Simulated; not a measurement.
# MgI2: what the settings do to the optical spectrum

Aim: to see which settings the spectrum of MgI2 depends on, and what each costs. The cell comes from an older database entry, whose edges can differ from later determinations, mostly by under a per cent.

Program: an electronic-structure code. Level of theory: DFT, PBE, plane-wave PAW, default files, scalar-relativistic, independent-particle optical response without local fields. Results are calculated unless marked as measured.

This is a report of a sequence of runs, with most program output left out.

The database entry behind the starting cell has ideal inner coordinates that were not refined, so it need not match the best structure at ambient conditions.

### 1. Starting point

Symmetry: P-3m1, No. 164, trigonal system. Conventional cell: a = 4.140 Å, b = 4.140 Å, c = 6.880 Å, α = 90.00°, β = 90.00°, γ = 120.00°. I has 3 Mg at 2.94 Å nearest. Mg has 6 I at 2.94 Å nearest. Farther neighbours and most contacts between anions are not listed.

### 2. Spectrum

The spectrum is a sum over vertical transitions between filled and empty bands at the fixed density, so many empty bands are needed.

Input file input.yaml:

```yaml
crystal:
  lattice:
    - [4.14, 0.0, 0.0]
    - [-2.07, 3.5853451717, 0.0]
    - [0.0, 0.0, 6.88]
  atoms:
    - { symbol: I, position: [0.6666666667, 0.3333333333, 0.75] }
    - { symbol: I, position: [0.3333333333, 0.6666666667, 0.25] }
    - { symbol: Mg, position: [0.0, 0.0, 0.0] }
kpoints:
  mp_grid: { grid: [6, 6, 4] }
scf:
  occupations: { method: fixed }
hamiltonian:
  xc: pbe
  pseudopotentials: { kind: paw }
output:
  optics:
    e_range: [0, 22]
    de: 0.05
    sigma: 0.2
    nscf_kmesh: { grid: [9, 9, 5] }
    bands: { spectra_wanted_up_to: 22 }
```

Started as:

```sh
dft run input.yaml --threads 4 --pin off --max-ram 8192MiB --backend cpu --events-out ev --progress --plain --runs-dir out
```

It took 32 s on 4 threads of Intel Xeon Platinum 8488C (Sapphire Rapids), shared host; peak memory 1.4 GiB; 2.1 min of CPU time.

Read-outs, printed or worked out from the files:

```
electronic dielectric constant ε∞, mean over x, y and z (by symmetry where fewer were run)                                                          : 5.000
absorption onset, first axis (α over 10⁴ cm⁻¹, or the direct gap if that lies higher)                                                               : 3.642 eV
main peak of Im epsilon, first axis                                                                                                                 : 7.045 eV
centre of weight of the strongest loss peak in the window                                                                                           : 16.67 eV
photocurrent from vertical transitions in a film 500 nm thick on a perfect mirror (two passes), AM1.5G, no front reflection, all carriers collected : 0.2200 mA/cm²
least direct gap on the mesh                                                                                                                        : 3.642 eV
bands summed                                                                                                                                        : 75
spectra valid up to                                                                                                                                 : 30.96 eV
program's estimate of the k-sum error in Im epsilon                                                                                                 : 0.1 %
electrons in the f-sum                                                                                                                              : 31.37
```

Im ε against photon energy; read off at these points:

| photon energy (eV) | E ∥ x or y | E ∥ z |
| --- | --- | --- |
| 3.0 | 0 | 0 |
| 4.0 | 0.939 | 0.760 |
| 5.0 | 8.25 | 4.65 |
| 6.0 | 8.36 | 11.9 |
| 6.2 | 8.77 | 12.7 |
| 7.0 | 9.62 | 8.68 |
| 8.0 | 6.79 | 7.54 |
| 9.0 | 2.65 | 2.29 |
| 10.0 | 2.26 | 2.04 |
| 11.0 | 1.47 | 1.38 |
| 12.0 | 1.02 | 1.00 |
| 13.0 | 0.747 | 0.869 |
| 14.0 | 0.546 | 0.671 |
| 15.0 | 0.587 | 0.501 |
| 16.0 | 0.422 | 0.419 |
| 17.0 | 0.328 | 0.356 |
| 18.0 | 0.326 | 0.305 |
| 19.0 | 0.237 | 0.265 |
| 20.0 | 0.194 | 0.205 |
| 21.0 | 0.174 | 0.185 |
| 22.0 | 0.158 | 0.147 |

The Im ε (E ∥ x or y) has its highest peak at 7.05 eV. 

### 3. Sum at the mesh points, 9×9×5

How good is the plain sum over mesh points?

Edit input.yaml of step 2 so:

```diff
@@ -22,2 +22,3 @@
     nscf_kmesh: { grid: [9, 9, 5] }
+    kdotp_interpolation: "off"
     bands: { spectra_wanted_up_to: 22 }
```

Elapsed: 8.3 s, on 4 threads; peak memory 0.72 GiB; 29 s of CPU time.

Numbers from this step:

| Item | Value |
| --- | --- |
| electronic dielectric constant ε∞, mean over x, y and z (by symmetry where fewer were run) | 5.002 |
| centre of weight of the strongest loss peak in the window | 16.65 eV |
| spectra valid up to | 31.10 eV |
| electrons in the f-sum | 31.36 |

The sum runs over mesh points 0.19 Å⁻¹ apart with no interpolation, so peaks are partly noise of the mesh and static values carry its error.

The Im ε, E ∥ x or y has structure finer than the step of the table below, so its rows give means over 1 eV, whole bins alone (the curve runs from 0 to 22 eV). Peaks (eV: height): base run 7.0: 9.65; sum at the mesh points, 9×9×5 5.5: 8.78, 6.4: 9.77.

The runs together, line E ∥ x or y. Table of Im ε, E ∥ x or y by photon energy; means over each step:

| photon energy (eV) | base run | sum at the mesh points, 9×9×5 |
| --- | --- | --- |
| 2 | 0 | 0 |
| 3 | 0.00340 | 0.0174 |
| 4 | 1.06 | 1.07 |
| 5 | 7.11 | 7.18 |
| 6 | 8.56 | 8.48 |
| 7 | 9.05 | 9.19 |
| 8 | 6.44 | 6.25 |
| 9 | 2.82 | 2.88 |
| 10 | 2.23 | 2.24 |
| 11 | 1.49 | 1.47 |
| 12 | 1.02 | 1.00 |
| 13 | 0.740 | 0.781 |
| 14 | 0.560 | 0.536 |
| 15 | 0.560 | 0.564 |
| 16 | 0.429 | 0.432 |
| 17 | 0.346 | 0.354 |
| 18 | 0.329 | 0.309 |
| 19 | 0.239 | 0.256 |
| 20 | 0.195 | 0.186 |
| 21 | 0.181 | 0.184 |

ε∞ stays at 5.00, the least direct gap stays at 3.64 eV and the centre of weight of the strongest loss peak stays at 16.7 eV, in 26 % of the base run's time.

### 4. Norm-conserving files

Norm-conserving potentials need a higher cutoff and treat the core region otherwise than PAW, so they check the potentials.

This step: DFT, PBE, plane waves, norm-conserving files, scalar-relativistic, independent-particle optical response without local fields.

Edit input.yaml of step 3 so:

```diff
@@ -15,3 +15,3 @@
   xc: pbe
-  pseudopotentials: { kind: paw }
+  pseudopotentials: { kind: nc }
 output:
@@ -22,3 +22,2 @@
     nscf_kmesh: { grid: [9, 9, 5] }
-    kdotp_interpolation: "off"
     bands: { spectra_wanted_up_to: 22 }
```

Run time: 54 s. Hardware: 4 threads; peak memory 1.7 GiB; 3.3 min of CPU time.

This step gave:

| Quantity | Value |
| --- | --- |
| electronic dielectric constant ε∞, mean over x, y and z (by symmetry where fewer were run) | 4.999 |
| absorption onset, first axis (α over 10⁴ cm⁻¹, or the direct gap if that lies higher) | 3.631 eV |
| main peak of Im epsilon, first axis | 7.048 eV |
| centre of weight of the strongest loss peak in the window | 17.34 eV |
| photocurrent from vertical transitions in a film 500 nm thick on a perfect mirror (two passes), AM1.5G, no front reflection, all carriers collected | 0.2318 mA/cm² |
| least direct gap on the mesh | 3.631 eV |
| bands summed | 61 |
| spectra valid up to | 29.32 eV |
| electrons in the f-sum | 18.61 |

The runs together, line E ∥ x or y. The Im ε, E ∥ x or y by photon energy; read off at these points:

| photon energy (eV) | base run | norm-conserving files |
| --- | --- | --- |
| 3 | 0 | 0 |
| 4 | 0.939 | 0.959 |
| 5 | 8.25 | 8.31 |
| 6 | 8.36 | 8.40 |
| 7 | 9.62 | 9.74 |
| 8 | 6.79 | 6.90 |
| 9 | 2.65 | 2.71 |
| 10 | 2.26 | 2.33 |
| 11 | 1.47 | 1.52 |
| 12 | 1.02 | 1.05 |
| 13 | 0.747 | 0.777 |
| 14 | 0.546 | 0.571 |
| 15 | 0.587 | 0.618 |
| 16 | 0.422 | 0.446 |
| 17 | 0.328 | 0.347 |
| 18 | 0.326 | 0.345 |
| 19 | 0.237 | 0.253 |
| 20 | 0.194 | 0.209 |
| 21 | 0.174 | 0.188 |
| 22 | 0.158 | 0.170 |

ε∞ stays at 5.00, the least direct gap goes from 3.64 to 3.63 eV, the onset goes from 3.64 to 3.63 eV and the main peak hardly moves (7.045 to 7.048 eV), at 1.7 times the base run's time.

### 5. All-electron LAPW

The same functional with all electrons and no frozen core.

This step: DFT, PBE, all-electron LAPW, scalar-relativistic, independent-particle optical response without local fields.

Edit input.yaml of step 4 so:

```diff
@@ -15,3 +15,3 @@
   xc: pbe
-  pseudopotentials: { kind: nc }
+  pseudopotentials: { kind: all_electron, lapw: {} }
 output:
```

Wall time 21 s (4 threads); peak memory 0.69 GiB; 80 s of CPU time.

Read-outs, printed or worked out from the files:

| Quantity | Value |
| --- | --- |
| electronic dielectric constant ε∞, mean over x, y and z (by symmetry where fewer were run) | 4.981 |
| centre of weight of the strongest loss peak in the window | 16.87 eV |
| least direct gap on the mesh | 3.639 eV |
| bands summed | 87 |
| spectra valid up to | 32.48 eV |
| electrons in the f-sum | 33.11 |

The sum runs over mesh points 0.19 Å⁻¹ apart with no interpolation, so peaks are partly noise of the mesh and static values carry its error.

The Im ε, E ∥ x or y has structure finer than the step of the table below, so its rows give means over 1 eV, whole bins alone (the curve runs from 0 to 22 eV). Peaks (eV: height): base run 7.0: 9.65; all-electron LAPW 5.5: 8.78, 6.4: 9.77.

The runs together, line E ∥ x or y. Im ε, E ∥ x or y against photon energy; means over each step:

| photon energy (eV) | base run | all-electron LAPW |
| --- | --- | --- |
| 2 | 0 | 0 |
| 3 | 0.00340 | 0.0179 |
| 4 | 1.06 | 1.07 |
| 5 | 7.11 | 7.19 |
| 6 | 8.56 | 8.48 |
| 7 | 9.05 | 9.19 |
| 8 | 6.44 | 6.25 |
| 9 | 2.82 | 2.88 |
| 10 | 2.23 | 2.24 |
| 11 | 1.49 | 1.47 |
| 12 | 1.02 | 1.00 |
| 13 | 0.740 | 0.781 |
| 14 | 0.560 | 0.536 |
| 15 | 0.560 | 0.564 |
| 16 | 0.429 | 0.432 |
| 17 | 0.346 | 0.353 |
| 18 | 0.329 | 0.309 |
| 19 | 0.239 | 0.256 |
| 20 | 0.195 | 0.186 |
| 21 | 0.181 | 0.183 |

ε∞ goes from 5.00 to 4.98, the least direct gap stays at 3.64 eV and the centre of weight of the strongest loss peak goes from 16.7 to 16.9 eV, in 66 % of the base run's time. This run lacks the estimate for the higher bands; the summed bands alone gave 4.97 in the other. Part of this change is the error of a sum at mesh points without interpolation, not the method.

### 6. The ladder

Times are for 4 threads of Intel Xeon Platinum 8488C (Sapphire Rapids), shared host. The runs compared:

| no. | run | centre of weight of the strongest loss peak in the window (eV) | electronic dielectric constant ε∞, mean over x, y and z (by symmetry where fewer were run) | least direct gap on the mesh (eV) | time | memory (GiB) |
| --- | --- | --- | --- | --- | --- | --- |
| 1 | spectrum | 16.67 | 5.000 | 3.642 | 32 s | 1.4 |
| 2 | sum at the mesh points, 9×9×5 (k not converged) | 16.65 | 5.002 | 3.642 | 8.3 s | 0.72 |
| 3 | norm-conserving files | 17.34 | 4.999 | 3.631 | 54 s | 1.7 |
| 4 | all-electron LAPW (k not converged) | 16.87 | 4.981 | 3.639 | 21 s | 0.69 |

### 7. Summary of results

```json
{"electronic dielectric constant ε∞, mean over x, y and z (by symmetry where fewer were run) (independent particles)": "5.00", "absorption onset, first axis (α over 10⁴ cm⁻¹, or the direct gap if that lies higher)": "3.64 eV", "main peak of Im epsilon, first axis": "7.04 eV", "centre of weight of the strongest loss peak in the window, first axis": "16.7 eV", "photocurrent from vertical transitions in a film 500 nm thick on a perfect mirror (two passes), AM1.5G, no front reflection, all carriers collected": "0.220 mA/cm²"}
```

In words: ε∞ changes by under 1 % in “all-electron LAPW, against the summed bands alone”, “sum at the mesh points, 9×9×5” and “norm-conserving files”. Absorption passes 10⁴ cm⁻¹ from the direct gap on, 3.64 eV, in the ultraviolet, so the visible is passed. Excitons and phonon-assisted transitions are missing, and so are local fields; PBE gaps are as a rule too small, which pulls the onset down and ε∞ up. In the base run ε includes the program's bounded estimate of what the bands above those summed add. Spin-orbit coupling is left out although heavy atoms are present.

[Logs are printed without paths, hosts, clocks, repeated set-up lines and the standing remarks that a program may print on its own settings, such as how far it seeks lower states.]

[Hosts, paths, dates, database ids (printed as entryN), source tags and the programs' standing remarks are cut or masked in the printed files.]
